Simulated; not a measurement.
# Screening in PPbS3 (P2_1/c)

Wanted: ε∞ of PPbS3 (P2_1/c) from perturbation theory, a sum over states and the RPA step of G0W0, with cost.

Calculated with an electronic-structure code; linear response on LDA, plane waves, PAW.

**1. The structure**

Symmetry: P2_1/c, No. 14, monoclinic system. The conventional cell has a = 6.720 Å, b = 7.542 Å, c = 11.402 Å, α = 90.00°, β = 124.42°, γ = 90.00°. Nearest to P lie 3 S at 2.02 to 2.03 Å and 1 P at 2.23 Å. Nearest to Pb lie 8 S at 3.01 to 3.22 Å. Nearest to S lie 1 P at 2.02 Å and 3 Pb at 3.13 to 3.22 Å. Nearest to S lie 1 P at 2.03 Å and 3 Pb at 3.05 to 3.19 Å. S has 1 P at 2.02 Å and 2 Pb at 3.01 to 3.04 Å nearest. Farther neighbours and most contacts between anions are not listed.

The cell and positions are those that the Materials Project relaxed with its own functionals (PBE, PBE+U or r2SCAN), kept fixed. Spin-orbit coupling is left out unless a step names it. The default PAW set here is soft_2. Its files were made with PBE.

**2. Response to a homogeneous field**

ε∞ sets how strongly the crystal screens. Perturbation theory gives it with local fields and without a sum over empty bands.

This step: dielectric response by perturbation theory, LDA, plane waves, PAW.

input.yaml

```yaml
crystal:
  lattice:
    - [6.7201288317, 0.0, 0.0]
    - [0.0, 7.54168117, 0.0]
    - [-6.4445218151, 0.0, 9.405765524]
  atoms:
    - { symbol: P, position: [0.37214592, 0.39146235, 0.93454498] }
    - { symbol: P, position: [0.37214592, 0.10853765, 0.43454498] }
    - { symbol: P, position: [0.62785408, 0.60853765, 0.06545502] }
    - { symbol: P, position: [0.62785408, 0.89146235, 0.56545502] }
    - { symbol: Pb, position: [0.28345885, 0.87921129, 0.74889523] }
    - { symbol: Pb, position: [0.71654115, 0.37921129, 0.75110477] }
    - { symbol: Pb, position: [0.71654115, 0.12078871, 0.25110477] }
    - { symbol: Pb, position: [0.28345885, 0.62078871, 0.24889523] }
    - { symbol: S, position: [0.77680233, 0.80977658, 0.46243223] }
    - { symbol: S, position: [0.41051231, 0.79992893, 0.05934958] }
    - { symbol: S, position: [0.41051231, 0.70007107, 0.55934958] }
    - { symbol: S, position: [0.22319767, 0.30977658, 0.03756777] }
    - { symbol: S, position: [0.1348319, 0.49586517, 0.74069272] }
    - { symbol: S, position: [0.1348319, 0.00413483, 0.24069272] }
    - { symbol: S, position: [0.58948769, 0.20007107, 0.94065042] }
    - { symbol: S, position: [0.22319767, 0.19022342, 0.53756777] }
    - { symbol: S, position: [0.8651681, 0.50413483, 0.25930728] }
    - { symbol: S, position: [0.58948769, 0.29992893, 0.44065042] }
    - { symbol: S, position: [0.8651681, 0.99586517, 0.75930728] }
    - { symbol: S, position: [0.77680233, 0.69022342, 0.96243223] }
kpoints:
  mp_grid: { grid: [4, 4, 2] }
hamiltonian:
  xc: lda
scf:
  occupations: { method: fixed }
dielectric: {}
```

The run is started by

```bash
$ dft run input.yaml --threads 24 --pin off --max-ram 82944MiB --backend cuda --events-out ev --progress --plain --runs-dir out --devices 1 --max-vram 78GiB
```

Numbers of over 12 decimals in the logs are rounded to 6 here.

What it wrote:

```text
GPUs: using 1 of 1 available (devices: 1).
Engine: dft, aarch64-unknown-linux-gnu
Pseudopotentials: kind: paw
Pseudopotential: P, paw, valence charge 5, recommended cutoff 420 eV (normal), P.paw
Pseudopotential: Pb, paw, valence charge 14, recommended cutoff 420 eV (normal), Pb.paw
Pseudopotential: S, paw, valence charge 6, recommended cutoff 420 eV (normal), S.paw
Functional definition: SPW92
  exchange = slater_x
  correlation = pw_c
[...]
Crystal: 20 atoms, lattice volume = 476.694 Å³
Basis set: ecut = 420 eV, 9317 PW (Γ), exchange–correlation on 90×108×160 points (8 copies of the dense FFT grid, shifted against one another)
Bands: 94, of which v1, the nominal top of the filled ones, is band 74 counted from 1 (73 counted from 0)
Symmetry: 4 space group operations
k-points: 20 of 32 (irreducible under 1 space group operation, time reversal used)
Non-local potential: P, projectors of the file, l = 0: 2, l = 1: 2, l = 2: 2
Non-local potential: Pb, projectors of the file, l = 0: 2, l = 1: 2, l = 2: 2, l = 3: 2
Non-local potential: S, projectors of the file, l = 0: 2, l = 1: 2, l = 2: 2
PAW form: soft (Blöchl's): semilocal exchange-correlation on the pseudo side does not see the compensation charge
PAW frozen core: P, regenerated for the run's functional, and the local potential with it (the file was generated under x = pbe(κ = 0.804, μ = 0.219515), c = pbe(β = 0.066725))
PAW frozen core: Pb, regenerated for the run's functional, and the local potential with it (the file was generated under x = pbe(κ = 0.804, μ = 0.219515), c = pbe(β = 0.066725))
PAW frozen core: S, regenerated for the run's functional, and the local potential with it (the file was generated under x = pbe(κ = 0.804, μ = 0.219515), c = pbe(β = 0.066725))
PAW one-centre angular grid: P, 110 points (default); XC on 64 Gauss nodes
PAW one-centre angular grid: Pb, 590 points (default); XC on 64 Gauss nodes
PAW one-centre angular grid: S, 110 points (default); XC on 64 Gauss nodes
Initial density: superposition of atomic densities (neutral atoms: chi_scale 0, normalization atom), corrected by the library's trained network
Initial wavefunctions: pseudopotential atomic-orbital guess
[...]
Functional: x = slater, c = lda
SCF iter   1: F=—  HF=-59756.091548 eV  |F-HF|=—  |Δ(HF+E_count)|=         —  Δρ=5.93e-3  dr2=2.03e-1  ethr=1.77e-3  ⟨swp⟩=6.0  Hψ=7452  notcnv=0  defer=348
preconditioner: auto → Resta (q_TF=auto, 2.245 Å⁻¹)  ε∞=3.9  [insulator: Δε(μ)=2.037 eV  Ē_g=12.118 eV  n_scr=94 (ndim 8)  ℏωp=20.7 eV  f_vac=0.012  ε∞_Penn≈3.9]
SCF iter   2: F=—  HF=-59756.031717 eV  |F-HF|=—  |Δ(HF+E_count)|=   5.98e-2  Δρ=2.86e-3  dr2=3.38e-2  ethr=1.37e-4  ⟨swp⟩=2.0  Hψ=2935  notcnv=0  defer=360
[...]
SCF iter  10: F=-59756.021500 eV  HF=-59756.021500 eV  |F-HF|=7.28e-12  |Δ(HF+E_count)|=  1.02e-10  Δρ=7.98e-8  dr2=6.81e-11  ethr=1.00e-12  ⟨swp⟩=15.1  Hψ=11254  notcnv=0
SCF 1 converged in 10 iterations: F = -59756.021500 eV  dr2 = 6.81e-11
  greatest PAW one-centre occupation: 0.982 electrons in one spin orbital (limit 2), on the Pb atom at site 7 (counted from 0), in its partial waves of l = 2
the response reads at least the filled bands of the reference SCF and the lowest empty band at each k-point, and that SCF's band table does not vouch for those bands. The notice of the band table in this run's record says why
[...]
NSCF: frozen V_eff on 1 k-points
[...]
NSCF: frozen V_eff on 1 k-points
[...]
DFPT response loops at Γ: preconditioner auto → Resta (q_TF=auto, 2.245 Å⁻¹)  ε∞=5.3 (no band partly filled); β = 1.00, the filter's whole step (`scf.mixing.beta` (0.50) is not read by the response loops at its default; to damp them type it under 1.00, their step now; it binds the ground state too); Broyden in place of MSR1
── the response to a field inside a basis, on 8×6×4 k-points: an SCF that follows is theirs, and a resumed run solves both again ──
[...]
Bands: 75, of which v1, the nominal top of the filled ones, is band 74 counted from 1 (73 counted from 0)
k-points: 48 of 192
[...]
Eigensolver: Dense (48 Hₖ)
SCF iter   1: F=—  HF=-59755.810521 eV  |F-HF|=—  |Δ(HF+E_count)|=         —  Δρ=5.06e-4  dr2=3.68e-4  ethr=1.00e-1
[...]
SCF 1 converged in 5 iterations: F = -59755.810471 eV  dr2 = 1.68e-8
[...]
SCF converged after 10 iterations
[...]
k-point 2: bands = ["-10.7447", "-10.7372", "-10.7273", "-10.7153", "-10.7148", "-10.7067", "-10.7050", "-10.7029", "-10.7011", "-10.6967", "-10.6964", "-10.6938", "-10.6863", "-10.6817", "-10.6812", "-10.6799", "-10.6768", "-10.6763", "-10.6751", "-10.6733", "-10.0227", "-9.8705", "-8.8503", "-8.8498", "-7.0297", "-7.0030", "-6.8756", "-6.7380", "-6.6998", "-6.5871", "-6.5562", "-6.4835", "-4.1696", "-3.3930", "-2 [...]
  k-point 19: bands = ["-10.7432", "-10.7432", "-10.7153", "-10.7153", "-10.7142", "-10.7142", "-10.7053", "-10.7053", "-10.6981", "-10.6981", "-10.6924", "-10.6924", "-10.6856", "-10.6856", "-10.6836", "-10.6836", "-10.6753", "-10.6753", "-10.6727", "-10.6727", "-9.8812", "-9.8812", "-8.8833", "-8.8833", "-7.0804", "-7.0804", "-6.9000", "-6.9000", "-6.7131", "-6.7131", "-6.5176", "-6.5176", "-3.3827", "-3.3827", "-2 [...]
--- Dielectric response (ions clamped): 3 representative field directions + reference, inside a basis on a mesh of 192 k-points (Σ response iterations 15) ---
  ε∞ (high-frequency dielectric tensor):
        8.071021    -0.000000    -0.012906
       -0.000000     8.012296     0.000000
       -0.012906     0.000000     8.390317
  Born effective charges Z* (e; rows j = field, columns β = displacement):
    site 0:
         2.21970   -0.62883    0.22708
        -1.10252    1.80869   -0.84683
        -0.62539   -0.36432    2.03271
    site 1:
         2.21970    0.62883    0.22708
         1.10252    1.80869    0.84683
        -0.62539    0.36432    2.03271
    site 2:
         2.21970   -0.62883    0.22708
        -1.10252    1.80869   -0.84683
        -0.62539   -0.36432    2.03271
    site 3:
         2.21970    0.62883    0.22708
         1.10252    1.80869    0.84683
        -0.62539    0.36432    2.03271
    site 4:
         4.11280   -0.01470   -0.25730
        -0.18002    3.90104   -0.31445
         0.09692   -0.65393    4.29651
    site 5:
         4.11280    0.01470   -0.25730
         0.18002    3.90104    0.31445
         0.09692    0.65393    4.29651
    site 6:
         4.11280   -0.01470   -0.25730
        -0.18002    3.90104   -0.31445
         0.09692   -0.65393    4.29651
    site 7:
         4.11280    0.01470   -0.25730
         0.18002    3.90104    0.31445
         0.09692    0.65393    4.29651
    site 8:
        -2.42164   -0.32993   -0.16122
        -0.29111   -1.25380   -0.03617
         0.00435   -0.14655   -2.53646
    site 9:
        -1.90960    0.23649    0.68182
         0.68583   -2.58204   -0.11597
         0.84753   -0.22657   -1.86367
    site 10:
        -1.90960   -0.23649    0.68182
        -0.68583   -2.58204    0.11597
         0.84753    0.22657   -1.86367
    site 11:
        -2.42164    0.32993   -0.16122
         0.29111   -1.25380    0.03617
         0.00435    0.14655   -2.53646
    site 12:
        -2.00126   -0.43222   -0.49038
[...]
site 13:
[...]
site 14:
[...]
site 15:
[...]
site 16:
        -2.00126   -0.43222   -0.49038
        -0.61203   -1.87390    0.65209
        -0.32342    0.54401   -1.92909
    site 17:
        -1.90960   -0.23649    0.68182
        -0.68583   -2.58204    0.11597
         0.84753    0.22657   -1.86367
    site 18:
        -2.00126    0.43222   -0.49038
         0.61203   -1.87390   -0.65209
        -0.32342   -0.54401   -1.92909
    site 19:
        -2.42164    0.32993   -0.16122
         0.29111   -1.25380    0.03617
         0.00435    0.14655   -2.53646
  Z* charge neutrality: 3.238e-2 e pre-enforcement
  solved inside a basis spanned on kpoints, on 8×6×4 k-points, taken by the longest dipole's decay: ε∞ is read to err by 5.9e-2, Z* by 9.2e-2 e (field_mesh: kpoints solves on kpoints); Z* is corrected for what the basis lacks
```

The job ended after 15 s (1 × NVIDIA GB200 (shared by 2 runs) with 24 threads of Arm Neoverse V2, shared host; peak memory 8.3 GiB).

Reading the cycles: dr2 is the Hartree energy of the density residual (eV), the measure of convergence; HF is the Harris–Foulkes estimate of the energy, which meets the free energy F at convergence.

This step gave:

| Item | Value |
| --- | --- |
| stated error of ε∞ | 0.059 |

One over ε∞ averages 0.12, well under the quarter of exact exchange in PBE0, which by this rule of thumb may open the gap too far.

High-frequency dielectric tensor:

```
 8.07  0.00 -0.01
 0.00  8.01  0.00
-0.01  0.00  8.39
```

Born effective charge (e), principal values of the symmetric part by kind of site:

```csv
atom,atoms with these values,low,middle,high,mean
P1,4,0.82,2.27,2.97,2.02
Pb5,4,3.55,4.14,4.62,4.10
S9,4,-2.62,-2.42,-1.17,-2.07
S10,4,-3.08,-2.18,-1.09,-2.12
S13,4,-2.53,-2.37,-0.91,-1.93
```

In full for S13:

```
-2.00 -0.43 -0.49
-0.61 -1.87  0.65
-0.32  0.54 -1.93
```

**3. Independent-particle spectrum**

The independent-particle spectrum shows where the oscillator strength lies, before excitons and local fields.

This step: independent-particle optics on LDA, plane waves, PAW.

Edit input.yaml of step 2 so:

```diff
@@ -27,3 +27,3 @@
 kpoints:
-  mp_grid: { grid: [4, 4, 2] }
+  mp_grid: { grid: [4, 4, 4] }
 hamiltonian:
@@ -32,2 +32,4 @@
   occupations: { method: fixed }
-dielectric: {}
+  n_extra_bands: 326
+output:
+  optics: { e_range: [0, 25], de: 0.1, sigma: 0.2 }
```

What it wrote:

```text
[...]
GPUs: using 1 of 1 available (devices: 1).
[...]
concurrent solve slots: 15 of 24 are kept, ahead of what memory takes: no pass of the eigensolver takes more rounds on 15
[...]
Crystal: 20 atoms, lattice volume = 476.694 Å³
Basis set: ecut = 420 eV, 9317 PW (Γ)
Bands: 400, of which v1, the nominal top of the filled ones, is band 74 counted from 1 (73 counted from 0)
[... 1 set-up line as in the run before ...]
[...]
k-points: 30 of 64
[...]
SCF iter   1: F=—  HF=-59756.088570 eV  |F-HF|=—  |Δ(HF+E_count)|=         —  Δρ=5.93e-3  dr2=1.99e-1  ethr=1.77e-3  ⟨swp⟩=5.0  Hψ=42705  notcnv=0  defer=9713
[...]
SCF iter   6: F=—  HF=-59756.025643 eV  |F-HF|=—  |Δ(HF+E_count)|=   7.22e-5  Δρ=2.01e-5  dr2=3.13e-6  ethr=1.87e-8  ⟨swp⟩=3.4  Hψ=5231  notcnv=0  defer=9713
[...]
SCF iter   9: F=—  HF=-59756.025628 eV  |F-HF|=—  |Δ(HF+E_count)|=   6.03e-9  Δρ=3.45e-7  dr2=6.24e-10  ethr=1.07e-11  ⟨swp⟩=2.4  Hψ=4294  notcnv=0  defer=9710
[...]
SCF iter  11: F=-59756.025628 eV  HF=-59756.025628 eV  |F-HF|=7.28e-12  |Δ(HF+E_count)|=  2.91e-11  Δρ=3.13e-8  dr2=7.85e-12  ethr=1.00e-12  ⟨swp⟩=17.7  Hψ=138239  notcnv=0
SCF 1 converged in 11 iterations: F = -59756.025628 eV  dr2 = 7.85e-12
[...]
SCF converged after 11 iterations
[...]
```

Wall time 20 s (1 × NVIDIA GB200 (shared by 2 runs) with 24 threads); peak memory 11 GiB; 2.2 min of CPU time.

Numbers from this step:

```
ε∞ without local fields (xx, yy, zz)                                   : 9.230, 9.022, 9.478
electrons in the f-sum (xx, yy, zz)                                    : 137.4, 137.2, 137.5
bands in the explicit sum (the static value is completed to all bands) : 400
```

The sum gives ε∞ = 9.23, 9.02 and 9.48 without local fields.

Independent particles, no local fields, Gaussian width 0.2 eV. The ε₂ by photon energy; read off at these points:

| photon energy (eV) | xx | yy | zz |
| --- | --- | --- | --- |
| 1.0 | 0 | 0 | 0 |
| 2.0 | 0.0767 | 0.0491 | 0.0766 |
| 3.0 | 8.22 | 12.8 | 11.4 |
| 3.2 | 10.5 | 14.6 | 12.4 |
| 3.8 | 16.5 | 12.6 | 16.1 |
| 4.0 | 16.1 | 12.8 | 16.2 |
| 5.0 | 9.94 | 9.74 | 10.3 |
| 6.0 | 7.40 | 5.83 | 6.87 |
| 7.0 | 4.88 | 4.68 | 4.77 |
| 7.4 | 6.54 | 5.93 | 5.73 |
| 8.0 | 5.81 | 4.81 | 4.71 |
| 9.0 | 3.73 | 4.25 | 3.71 |
| 10.0 | 3.07 | 3.06 | 2.95 |
| 11.0 | 1.92 | 2.19 | 2.05 |
| 12.0 | 1.38 | 1.69 | 1.55 |
| 13.0 | 0.955 | 1.18 | 1.01 |
| 14.0 | 0.680 | 0.818 | 0.745 |
| 15.0 | 0.533 | 0.609 | 0.552 |
| 16.0 | 0.397 | 0.496 | 0.412 |
| 17.0 | 0.320 | 0.367 | 0.316 |
| 18.0 | 0.273 | 0.301 | 0.284 |
| 19.0 | 0.489 | 0.513 | 0.481 |
| 20.0 | 0.428 | 0.457 | 0.418 |
| 21.0 | 0.307 | 0.298 | 0.297 |
| 22.0 | 0.174 | 0.176 | 0.175 |
| 23.0 | 0.145 | 0.121 | 0.146 |
| 24.0 | 0.116 | 0.116 | 0.116 |
| 25.0 | 0.0969 | 0.108 | 0.111 |

Independent particles, no local fields, Gaussian width 0.2 eV. The loss function by photon energy; read off at these points:

```csv
photon energy (eV),xx,yy,zz
1.0,0,0,0
2.0,5.1e-4,3.3e-4,4.6e-4
3.0,0.0246,0.0288,0.0304
4.0,0.0559,0.0676,0.0563
5.0,0.101,0.103,0.0970
6.0,0.128,0.167,0.138
7.0,0.196,0.207,0.209
8.0,0.163,0.201,0.193
9.0,0.209,0.215,0.232
10.0,0.247,0.258,0.266
11.0,0.260,0.328,0.304
12.0,0.367,0.390,0.382
13.0,0.518,0.506,0.484
14.0,0.724,0.705,0.701
15.0,1.16,1.13,1.12
16.0,2.05,1.73,1.97
17.0,3.12,2.69,3.16
17.2,3.34,2.94,3.28
17.3,3.38,2.99,3.27
17.4,3.29,3.00,3.22
18.0,1.75,2.02,1.77
19.0,1.51,1.49,1.58
20.0,2.02,2.02,2.01
20.5,2.24,2.38,2.26
20.6,2.23,2.43,2.27
21.0,2.09,2.16,2.03
22.0,2.12,2.38,2.03
23.0,0.719,0.624,0.719
24.0,0.471,0.462,0.450
25.0,0.315,0.336,0.350
```

**4. RPA screening from the G0W0 run**

Now the one-shot GW correction: screening in the RPA, then the self-energy of the levels asked for.

This step: G0W0 on LDA, plane waves, PAW.

Edit input.yaml of step 3 so:

```diff
@@ -27,3 +27,3 @@
 kpoints:
-  mp_grid: { grid: [4, 4, 4] }
+  mp_grid: { grid: [2, 2, 2] }
 hamiltonian:
@@ -32,4 +32,7 @@
   occupations: { method: fixed }
-  n_extra_bands: 326
-output:
-  optics: { e_range: [0, 25], de: 0.1, sigma: 0.2 }
+gw:
+  n_empty_bands: 924
+  ecut_chi: 90.0
+  qp_bands: [v4, c4]
+  qp_kpoints: band_edges
+  screening: { model: contour_deformation }
```

What it wrote:

```text
GPUs: using 1 of 1 available (devices: 1).
[...]
Crystal: 20 atoms, lattice volume = 476.694 Å³
Basis set: ecut = 420 eV, 9317 PW (Γ)
Bands: 94, of which v1, the nominal top of the filled ones, is band 74 counted from 1 (73 counted from 0)
[... 1 set-up line as in the run before ...]
[...]
k-points: 8
[...]
1    76      8.0417    -8.6395    -3.7948   -13.0552  0.7759     8.6685     8.6626  root
     1    77      8.2289    -8.9650    -3.9008   -13.5201  0.7722     8.8899     8.8831  root
[...]
7    75      8.0922    -8.9323    -3.6796   -13.1953  0.7749     8.6809     8.6756  root
     7    76      8.0922    -8.9323    -3.6796   -13.1953  0.7749     8.6809     8.6756  root
     7    77      8.4362    -8.3660    -3.8833   -12.8492  0.7732     9.0420     9.0360  root
     7    78      8.4362    -8.3660    -3.8833   -12.8492  0.7732     9.0420     9.0360  root
[key lines of the parts left out:]
SCF converged after 7 iterations
```

Elapsed: 16 s, on 1 × NVIDIA GB200 (shared by 2 runs) with 24 threads; peak memory 3.7 GiB.

Numbers from this step:

* bands summed: 998
* RPA ε∞ on this mesh (eigenvalues): 7.569, 7.899, 8.135
* plane waves in the screening matrix: 927
* G0W0 gap on the mesh: 3.089 eV
* k of the valence top: 0, -0.5, 0
* k of the conduction bottom: -0.5, 0, 0
* starting gap on the mesh: 2.249 eV
* least direct G0W0 gap on the computed points: 3.122 eV

The gap on the mesh goes from 2.25 eV to 3.09 eV, a correction of +0.84 eV. Between the two edge states, bare exchange in place of the xc potential would open the gap by 6.22 eV, and correlation takes back 5.38 eV.

Mean over the mesh in bins of 0.25 1/Å. Static inverse dielectric function, diagonal against length of q+G:

| length of q+G (Å⁻¹) | static inverse dielectric function, diagonal |
| --- | --- |
| 0.33 | 0.155 |
| 0.52 | 0.202 |
| 0.73 | 0.258 |
| 1.01 | 0.343 |
| 1.26 | 0.422 |
| 1.49 | 0.490 |
| 1.74 | 0.559 |
| 1.99 | 0.621 |
| 2.25 | 0.681 |
| 2.51 | 0.730 |
| 2.76 | 0.771 |
| 3.00 | 0.805 |
| 3.25 | 0.836 |
| 3.50 | 0.863 |
| 3.76 | 0.889 |
| 4.00 | 0.909 |
| 4.25 | 0.928 |
| 4.50 | 0.943 |
| 4.75 | 0.956 |

**5. The values together**

Times are wall times on 1 × NVIDIA GB200 (shared by 2 runs) with 24 threads of Arm Neoverse V2, shared host, good to a factor of about two.

| method | mesh | ε∞, low | middle | high | mean | time |
| --- | --- | --- | --- | --- | --- | --- |
| perturbation theory (local fields and xc kernel) | 4×4×2 (response on 192 points) | 8.01 | 8.07 | 8.39 | 8.16 | 15 s |
| sum over states (no local fields) | 4×4×4 | 9.02 | 9.23 | 9.48 | 9.24 | 20 s |
| RPA with local fields, on the GW mesh | 2×2×2 | 7.57 | 7.90 | 8.13 | 7.87 | 16 s |

**6. Results**

```json
{
  "perturbation theory (local fields and xc kernel)": "8.01, 8.07, 8.39",
  "sum over states (no local fields)": "9.02, 9.23, 9.48",
  "RPA with local fields, on the GW mesh": "7.57, 7.90, 8.13"
}
```

**Reading.** Mean Born effective charge: P1 2.02, Pb5 4.10, S9 -2.07, S10 -2.12, S13 -1.93 e. Distinct peaks of the ε₂ (xx) stand at 3.8 and 7.4 eV; the one at 3.8 eV is strongest. Distinct peaks of the loss function (xx) stand at 17.3 and 20.5 eV; the one at 17.3 eV is strongest. The sum without local fields gives 9.24 in the mean against 8.16 by perturbation theory; local fields lower ε∞ and the xc kernel gives part of it back, though the sum also carries the error of its own mesh. The RPA values on the 2×2×2 mesh average 0.96 times those of perturbation theory (means 7.87 and 8.16). Without the xc kernel RPA should lie a little lower, as the mean does. Ions are clamped, so the lattice part of the static constant is not in these numbers.

[Paths, hosts, dates, memory and timing lines, banners, echoed tables and standing remarks are left out of the program output.]

[Logs are printed without paths, hosts, clocks, repeated set-up lines and the standing remarks that a program may print on its own settings, such as how far it seeks lower states.]

[Runs of the session that timed out or met a known fault of the program may be left out.]

[Cells called generated may have been cut or substituted from an entry of the Crystallography Open Database or the Materials Project.]

[Hosts, paths, dates, database ids (printed as entryN), source tags and the programs' standing remarks are cut or masked in the printed files.]
